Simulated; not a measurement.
## What goes wrong in a band-gap calculation: BiOBr (P4/nmm)

Aim: a reference run on BiOBr (P4/nmm), then inputs with one mistake each.

Calculated with an electronic-structure code; DFT, LDA, plane waves, PAW.

The database entry behind the starting cell differs from later determinations by our own check (0.1 to 0.3 % short, probably kX units), so it need not match the best structure at ambient conditions.

## (1) The structure

The structure is tetragonal, space group P4/nmm (No. 129). The conventional cell has a = 3.916 Å, b = 3.916 Å, c = 8.077 Å, α = 90.00°, β = 90.00°, γ = 90.00°. Nearest to Bi lie 4 O at 2.32 Å and 4 Br at 3.18 Å. Nearest to Br lie 4 Bi at 3.18 Å. O has 4 Bi at 2.32 Å nearest. Farther neighbours and most contacts between anions are not listed.

The cell and positions come from the Crystallography Open Database and are kept as given unless a step says otherwise. Spin-orbit coupling is left out unless a step names it. The default PAW set here is soft_2. Its files were made with PBE.

## (2) The sound run: LDA bands

The cheap functional maps the bands first; the places of the edges decide which points the dearer methods must see.

Contents of input.yaml:

```yaml
crystal:
  lattice:
    - [3.916, 0.0, 0.0]
    - [0.0, 3.916, 0.0]
    - [0.0, 0.0, 8.077]
  atoms:
    - { symbol: Bi, position: [0.0, 0.5, 0.154] }
    - { symbol: Bi, position: [0.5, 0.0, 0.846] }
    - { symbol: Br, position: [0.0, 0.5, 0.653] }
    - { symbol: Br, position: [0.5, 0.0, 0.347] }
    - { symbol: O, position: [0.0, 0.0, 0.0] }
    - { symbol: O, position: [0.5, 0.5, 0.0] }
kpoints:
  mp_grid: { grid: [6, 6, 4] }
  band_path:
    path:
      - [[0.0, 0.0, 0.0], [0.0, 0.5, 0.0], [0.5, 0.5, 0.0], [0.0, 0.0, 0.0], [0.0, 0.0, 0.5], [0.0, 0.5, 0.5], [0.5, 0.5, 0.5], [0.0, 0.0, 0.5]]
      - [[0.0, 0.5, 0.0], [0.0, 0.5, 0.5]]
      - [[0.5, 0.5, 0.0], [0.5, 0.5, 0.5]]
    npoints: 10
hamiltonian:
  xc: lda
scf:
  occupations: { method: fermi_dirac, width: 0.02 }
  n_extra_bands: 6
output:
  eigenvalues: true
  write_density: true
  write_potential: true
  elf: true
  volumetric_format: npy
```

Started as:

```console
> dft run input.yaml --threads 4 --pin off --max-ram 18432MiB --backend cpu --events-out ev --progress --plain --runs-dir out
```

Numbers of over 12 decimals in the logs are rounded to 6 here.

The program printed:

```text
scf.n_extra_bands = 6 over 28 filled bands (N_el = 56.0): the run solves 34 bands
Engine: dft, aarch64-unknown-linux-gnu
Pseudopotentials: kind: paw
Pseudopotential: Bi, paw, valence charge 15, recommended cutoff 420 eV (normal), Bi.paw
Pseudopotential: Br, paw, valence charge 7, recommended cutoff 420 eV (normal), Br.paw
Pseudopotential: O, paw, valence charge 6, recommended cutoff 420 eV (normal), O.paw
Functional definition: SPW92
  exchange = slater_x
  correlation = pw_c
Crystal: 6 atoms, lattice volume = 123.861 Å³
Basis set: ecut = 420 eV, 2419 PW (Γ)
Bands: 34, of which v1, the nominal top of the filled ones, is band 28 counted from 1 (27 counted from 0)
Symmetry: 16 space group operations
Space group: P4/nmm (ITA 129), of the structure as read, at distance tolerance 5.0e-5 Å
k-points: 30 of 144
Non-local potential: Bi, projectors of the file, l = 0: 2, l = 1: 2, l = 2: 2, l = 3: 2
Non-local potential: Br, projectors of the file, l = 0: 2, l = 1: 2, l = 2: 2
Non-local potential: O, projectors of the file, l = 0: 2, l = 1: 2, l = 2: 1
PAW form: soft (Blöchl's): semilocal exchange-correlation on the pseudo side does not see the compensation charge
PAW frozen core: Bi, regenerated for the run's functional, and the local potential with it (the file was generated under x = pbe(κ = 0.804, μ = 0.219515), c = pbe(β = 0.066725))
PAW frozen core: Br, regenerated for the run's functional, and the local potential with it (the file was generated under x = pbe(κ = 0.804, μ = 0.219515), c = pbe(β = 0.066725))
PAW frozen core: O, regenerated for the run's functional, and the local potential with it (the file was generated under x = pbe(κ = 0.804, μ = 0.219515), c = pbe(β = 0.066725))
PAW one-centre angular grid: Bi, 590 points (default); XC on 64 Gauss nodes
PAW one-centre angular grid: Br, 110 points (default); XC on 64 Gauss nodes
PAW one-centre angular grid: O, 110 points (default); XC on 64 Gauss nodes
Initial density: superposition of atomic densities (neutral atoms: chi_scale 0, normalization atom), corrected by the library's trained network
Initial wavefunctions: pseudopotential atomic-orbital guess
Functional: x = slater, c = lda
SCF iter   1: F=—  HF=-30671.934024 eV  |F-HF|=—  |Δ(HF+E_count)|=         —  Δρ=1.13e-2  dr2=1.46e-1  ethr=1.77e-3  ⟨swp⟩=7.3  Hψ=4798  notcnv=0
preconditioner: auto → Resta (q_TF=auto, 2.390 Å⁻¹)  ε∞=3.4  [insulator: Δε(μ)=2.014 eV  Ē_g=16.276 eV  σ=0.020 eV  W_gap=1.00  n_scr=30 (ndim 8)  ℏωp=25.0 eV  f_vac=0.002  D(μ)=0.00/eV (n_scr^D=0)  ε∞_Penn≈3.4]
SCF iter   2: F=—  HF=-30671.905232 eV  |F-HF|=—  |Δ(HF+E_count)|=   2.88e-2  Δρ=4.30e-3  dr2=2.39e-2  ethr=2.61e-4  ⟨swp⟩=2.1  Hψ=1704  notcnv=0  defer=56
SCF iter   3: F=—  HF=-30671.899459 eV  |F-HF|=—  |Δ(HF+E_count)|=   5.77e-3  Δρ=8.92e-4  dr2=1.14e-3  ethr=4.27e-5  ⟨swp⟩=2.1  Hψ=1469  notcnv=0  defer=56
SCF iter   4: F=—  HF=-30671.899144 eV  |F-HF|=—  |Δ(HF+E_count)|=   3.15e-4  Δρ=9.63e-5  dr2=1.24e-5  ethr=2.04e-6  ⟨swp⟩=3.2  Hψ=1499  notcnv=0  defer=56
SCF iter   5: F=—  HF=-30671.899149 eV  |F-HF|=—  |Δ(HF+E_count)|=   4.68e-6  Δρ=2.52e-5  dr2=1.02e-6  ethr=2.22e-8  ⟨swp⟩=2.8  Hψ=1972  notcnv=0  defer=56
SCF iter   6: F=-30671.899149 eV  HF=-30671.899149 eV  |F-HF|=3.66e-8  |Δ(HF+E_count)|=   1.08e-7  Δρ=5.47e-6  dr2=6.10e-8  ethr=1.79e-10  ⟨swp⟩=8.7  Hψ=3868  notcnv=0
SCF 1 converged in 6 iterations: F = -30671.899149 eV  dr2 = 6.10e-8
[...]
NSCF: frozen V_eff on 93 k-points
SCF converged after 6 iterations
Free energy (F): -30671.899149 eV
Harris-Foulkes:  -30671.899149 eV  (|F-HF|=3.66e-8)
Internal energy: -30671.899149 eV  (E = F + TS)
E sigma→0 (E₀):  -30671.899149 eV
Fermi energy:    8.306086 eV
--- Per-component energies (eV) ---
  E_band       = -239.443231
  E_kinetic    = 1219.261571
  E_local      = -5452.991164  (includes V_loc(G=0)·N_el)
  E_nonlocal   = 1379.487990
  E_hartree    = 1989.993536
  E_xc         = -970.776990
  E_vxc        = -688.183928  (∫ρ·V_xc dr)
  E_paw        = -25321.045142  (= ΣΔE_a)
  E_vpaw       = -676.997411  (= ΣTr[D̂ρ^β])
  E_aug_tail   = 0.003955  (compensation charges beyond the density's cutoff)
  E_ewald      = -3516.430001
  E_core_change = 0.597096  (= ΣΔE_core)
  E_smearing   = -0.000000  (= −TS)
  E_closure    = -0.000000  (closes the sum)
  Σ components = -30671.899149   (vs F -30671.899149, Δ=0.00e0)
--- Band table (eV; the first three rows and the last of 30) ---
  k-point 0: bands = [... 24 lower, 6.2316, 6.5007, 6.5007, 6.5690, 9.5245, 10.4353, 12.1103, 12.1103, ... 2 higher]
  k-point 1: bands = [... 24 lower, 6.2004, 6.6892, 6.6892, 6.8462, 9.3956, 10.0655, 12.0210, 12.0210, ... 2 higher]
  k-point 2: bands = [... 24 lower, 6.3014, 6.8157, 6.8157, 7.1212, 9.3356, 9.6180, 11.9350, 11.9350, ... 2 higher]
  k-point 29: bands = [... 24 lower, 6.1462, 6.1462, 6.2266, 6.2266, 11.2201, 11.2201, 12.4926, 12.4926, ... 2 higher]
```

Run time: 4.3 s. Hardware: 4 threads of Arm Neoverse V1, shared host; peak memory 0.5 GiB; 16 s of CPU time.

This step gave:

```
filled bands         : 28
gap                  : 2.039 eV
valence top at       : k = (0.000, 0.400, 0.500)
conduction bottom at : k = (0.000, 0.000, 0.400)
least direct gap     : 2.214 eV
```

The gap is indirect, with the least direct gap 0.18 eV higher.

## (3) Faulty input 1

input.yaml, the sections that differ from step 2:

```yaml
kpoints:
  mp_grid: { grid: [6, 6, 4] }
  band_path:
    path:
      - [0.0, 0.0, 0.0]
      - [0.0, 0.5, 0.0]
      - [0.5, 0.5, 0.0]
      - [0.0, 0.0, 0.5]
      - [0.0, 0.5, 0.5]
      - [0.5, 0.5, 0.5]
      - [0.0, 0.4, 0.5]
      - [0.0, 0.0, 0.4]
    npoints: 1
scf:
  occupations: { method: fermi_dirac, width: 0.05 }
  n_extra_bands: 6
  max_iter: 60
total_charge: 2
# crystal, hamiltonian, output: as in step 2
```

The program printed:

```text
[...]
Crystal: 6 atoms, lattice volume = 123.861 Å³
Basis set: ecut = 420 eV, 2419 PW (Γ)
Bands: 33, of which v1, the nominal top of the filled ones, is band 27 counted from 1 (26 counted from 0)
Symmetry: 16 space group operations
[...]
k-points: 30 of 144
[...]
SCF iter   1: F=—  HF=-30696.996899 eV  |F-HF|=—  |Δ(HF+E_count)|=         —  Δρ=1.21e-1  dr2=7.95e1  ethr=1.77e-3  ⟨swp⟩=8.7  Hψ=4913  notcnv=0
[...]
SCF iter  11: F=-30685.713917 eV  HF=-30685.713917 eV  |F-HF|=1.64e-8  |Δ(HF+E_count)|=   8.84e-8  Δρ=3.46e-6  dr2=2.68e-8  ethr=1.85e-10  ⟨swp⟩=9.3  Hψ=4152  notcnv=0
SCF 1 converged in 11 iterations: F = -30685.713917 eV  dr2 = 2.68e-8
[...]
NSCF: frozen V_eff on 8 k-points
SCF converged after 11 iterations
Free energy (F): -30685.713917 eV
[...]
Internal energy: -30685.650668 eV  (E = F + TS)
E sigma→0 (E₀):  -30685.682293 eV
Entropy (-TS):   -0.063248 eV (-10.541 meV/atom)
Fermi energy:    6.596363 eV
[...]
--- Band table (eV; the first three rows and the last of 30) ---
  k-point 0: bands = [... 23 lower, 5.8656, 6.0266, 6.1426, 6.1426, 6.3336, 9.7586, 10.5779, 12.1922, ... 2 higher]
  k-point 1: bands = [... 23 lower, 5.7696, 6.1035, 6.2928, 6.2928, 6.5506, 9.6509, 10.2604, 12.1248, ... 2 higher]
  k-point 2: bands = [... 23 lower, 5.7205, 6.1843, 6.3981, 6.3981, 6.7576, 9.5936, 9.8976, 12.0595, ... 2 higher]
  k-point 29: bands = [... 23 lower, 5.1099, 5.8466, 5.8466, 6.0616, 6.0616, 11.2141, 11.2141, 12.6192, ... 2 higher]
```

The job ended after 3.6 s (4 threads; peak memory 0.46 GiB; 13 s of CPU time).

It printed:

```
Fermi energy     : 6.596 eV
gap              : -0.8172 eV
least direct gap : 0 eV
```

What is the fault?

The run ended normally, though the input holds a fault or crude settings.

The fault: a charged cell. The added or removed charge fills or empties states, and the cell is no longer the neutral crystal; it is another system. The gap by band count reads -0.82 eV (the bands overlap) against 2.04 eV.

## (4) Faulty input 2

input.yaml, the sections that differ from step 3:

```yaml
kpoints:
  mp_grid: { grid: [6, 6, 4] }
scf:
  occupations: { method: fixed }
  n_extra_bands: 6
  mixing_beta: 0.3
output:
  eigenvalues: true
# crystal, hamiltonian: as in step 3
# total_charge: removed
```

The program printed:

```text
Error: YAML parse error: error: line 20 column 3: unknown field `mixing_beta`, expected one of max_iter, algorithm, n_extra_bands, self_checks, convergence, lower_state_search, omitted_lower_state_checks, lower_solution_reach, mixing, occupations, eigensolver, initial_density, exx
  --> <input>:20:3
   |
18 |   occupations: { method: fixed }
19 |   n_extra_bands: 6
20 |   mixing_beta: 0.3
   |   ^ unknown field `mixing_beta`, expected one of max_iter, algorithm, n_extra_bands, self_checks, convergence, lower_state_search, omitted_lower_state_checks, lower_solution_reach, mixing, occupations, eigensolver, initial_density, exx
21 | output:
22 |   eigenvalues: true
   |
```

Wall time 0.03 s (4 threads); peak memory 0.021 GiB.

Q: What is the fault?

The run ended with an error.

The program's message: “Error: YAML parse error: error: line 20 column 3: unknown field `mixing_beta`, expected one of max_iter, algorithm, n_extra_bands, self_checks, convergence, lower_state_search, omitted_lower_state_che …”

The fault: a key or word of another program. The word belongs to another program; here the wavefunction cutoff is basis.ecutwfc, the mesh kpoints.mp_grid and the screened hybrid hse06.

## (5) Faulty input 3

input.yaml, the sections that differ from step 4:

```yaml
kpoints:
  mp_grid: { grid: [3, 3, 3] }
scf:
  occupations: { method: fermi_dirac, width: 0.02 }
  n_extra_bands: 6
output:
  eigenvalues: true
  write_density: true
  write_potential: true
  elf: true
  volumetric_format: npy
# crystal, hamiltonian: as in step 4
```

The program printed:

```text
[...]
Crystal: 6 atoms, lattice volume = 123.861 Å³
Basis set: ecut = 420 eV, 2419 PW (Γ)
Bands: 34, of which v1, the nominal top of the filled ones, is band 28 counted from 1 (27 counted from 0)
Symmetry: 16 space group operations
[...]
k-points: 6 of 27
[...]
SCF iter   1: F=—  HF=-30671.879617 eV  |F-HF|=—  |Δ(HF+E_count)|=         —  Δρ=1.11e-2  dr2=1.42e-1  ethr=1.77e-3  ⟨swp⟩=6.8  Hψ=913  notcnv=0
[...]
SCF iter   6: F=-30671.847444 eV  HF=-30671.847444 eV  |F-HF|=3.68e-8  |Δ(HF+E_count)|=   1.22e-7  Δρ=5.57e-6  dr2=6.24e-8  ethr=1.79e-10  ⟨swp⟩=8.5  Hψ=744  notcnv=0
SCF 1 converged in 6 iterations: F = -30671.847444 eV  dr2 = 6.24e-8
[...]
SCF converged after 6 iterations
Free energy (F): -30671.847444 eV
[...]
Internal energy: -30671.847444 eV  (E = F + TS)
E sigma→0 (E₀):  -30671.847444 eV
Fermi energy:    8.302875 eV
[...]
--- Band table (eV; the first three rows and the last of 6) ---
  k-point 0: bands = [... 24 lower, 6.2489, 6.5164, 6.5164, 6.5769, 9.5163, 10.4316, 12.1086, 12.1086, ... 2 higher]
  k-point 1: bands = [... 24 lower, 6.2441, 6.7738, 6.7738, 6.9929, 9.3401, 9.8564, 11.9750, 11.9750, ... 2 higher]
  k-point 2: bands = [... 24 lower, 6.7221, 6.7500, 6.9739, 7.2246, 11.2064, 11.8121, 11.8512, 11.8916, ... 2 higher]
  k-point 5: bands = [... 24 lower, 6.0464, 6.0852, 6.6149, 6.8508, 10.2800, 11.7174, 11.9207, 12.7799, ... 2 higher]
```

Elapsed: 0.75 s, on 4 threads; peak memory 0.38 GiB; 2.3 s of CPU time.

It printed:

| Property | Result |
| --- | --- |
| Fermi energy | 8.303 eV |
| gap | 2.108 eV |
| least direct gap | 2.347 eV |

Question: What is the fault?

The run ended normally, though the input holds a fault or crude settings.

The fault: gap read off a coarse mesh, no band path. The gap is then the least over a few points, which may miss the edges; the density is rough too. The gap by band count reads 2.11 eV against 2.04 eV.

## (6) Faulty input 4

input.yaml, the sections that differ from step 5:

```yaml
kpoints:
  mp_grid: { grid: [6, 6, 4] }
  band_path:
    path:
      - [0.0, 0.0, 0.0]
      - [0.0, 0.5, 0.0]
      - [0.5, 0.5, 0.0]
      - [0.0, 0.0, 0.5]
      - [0.0, 0.5, 0.5]
      - [0.5, 0.5, 0.5]
      - [0.0, 0.4, 0.5]
      - [0.0, 0.0, 0.4]
    npoints: 1
scf:
  occupations: { method: fermi_dirac, width: 1.5 }
  n_extra_bands: 20
# crystal, hamiltonian, output: as in step 5
```

The program printed:

```text
[...]
Crystal: 6 atoms, lattice volume = 123.861 Å³
Basis set: ecut = 420 eV, 2419 PW (Γ)
Bands: 48, of which v1, the nominal top of the filled ones, is band 28 counted from 1 (27 counted from 0)
Symmetry: 16 space group operations
[...]
k-points: 30 of 144
[...]
SCF iter   1: F=—  HF=-30678.488028 eV  |F-HF|=—  |Δ(HF+E_count)|=         —  Δρ=2.89e-2  dr2=2.31e0  ethr=1.77e-3  ⟨swp⟩=10.9  Hψ=8242  notcnv=0
[...]
SCF iter   9: F=-30677.887135 eV  HF=-30677.887135 eV  |F-HF|=8.69e-10  |Δ(HF+E_count)|=   6.73e-8  Δρ=1.99e-6  dr2=4.88e-9  ethr=1.79e-10  ⟨swp⟩=3.5  Hψ=2792  notcnv=0
SCF 1 converged in 9 iterations: F = -30677.887135 eV  dr2 = 4.88e-9
[...]
SCF converged after 9 iterations
Free energy (F): -30677.887135 eV
[...]
Internal energy: -30661.423960 eV  (E = F + TS)
E sigma→0 (E₀):  -30669.655548 eV
Entropy (-TS):   -16.463175 eV (-2743.862 meV/atom)
Fermi energy:    9.224155 eV
[...]
--- Band table (eV; the first three rows and the last of 30) ---
  k-point 0: bands = [... 24 lower, 6.0465, 6.0668, 6.0668, 6.2822, 9.7873, 10.5909, 12.2864, 12.2864, ... 16 higher]
  k-point 1: bands = [... 24 lower, 6.1849, 6.2035, 6.2035, 6.4461, 9.6485, 10.2530, 12.2098, 12.2098, ... 16 higher]
  k-point 2: bands = [... 24 lower, 6.3030, 6.3089, 6.3089, 6.6296, 9.5555, 9.8795, 12.1362, 12.1362, ... 16 higher]
  k-point 29: bands = [... 24 lower, 5.6216, 5.6216, 6.1912, 6.1912, 11.2689, 11.2689, 12.6305, 12.6305, ... 16 higher]
```

The job ended after 3.9 s (4 threads; peak memory 0.49 GiB; 15 s of CPU time).

It printed:

```
Fermi energy     : 9.224 eV
gap              : 2.500 eV
least direct gap : 2.926 eV
```

Q: What is the fault?

The run ended normally, though the input holds a fault or crude settings.

The fault: smearing of electronvolts. Such a width moves electrons across the gap and changes the density. The gap by band count reads 2.50 eV against 2.04 eV.

## (7) What came out

```yaml
sound_run: gap 2.04 eV
a_charged_cell: converged, gap -0.82 eV
a_key_or_word_of_another_program: refused
gap_read_off_a_coarse_mesh_no_band_path: converged, gap 2.11 eV
smearing_of_electronvolts: converged, gap 2.50 eV
```

3 of the 4 faulty inputs ran to the end and printed a gap: a normal exit is no proof of a sound input, and warnings, forces and pressure in the log are worth a look.

[Paths, hosts, dates, memory and timing lines, banners, echoed tables and standing remarks are left out of the program output.]

[Logs are printed without paths, hosts, clocks, repeated set-up lines and the standing remarks that a program may print on its own settings, such as how far it seeks lower states.]

[Runs of the session that timed out or met a known fault of the program may be left out.]

[Cells called generated may have been cut or substituted from an entry of the Crystallography Open Database or the Materials Project.]

[Hosts, paths, dates, database ids (printed as entryN), source tags and the programs' standing remarks are cut or masked in the printed files.]
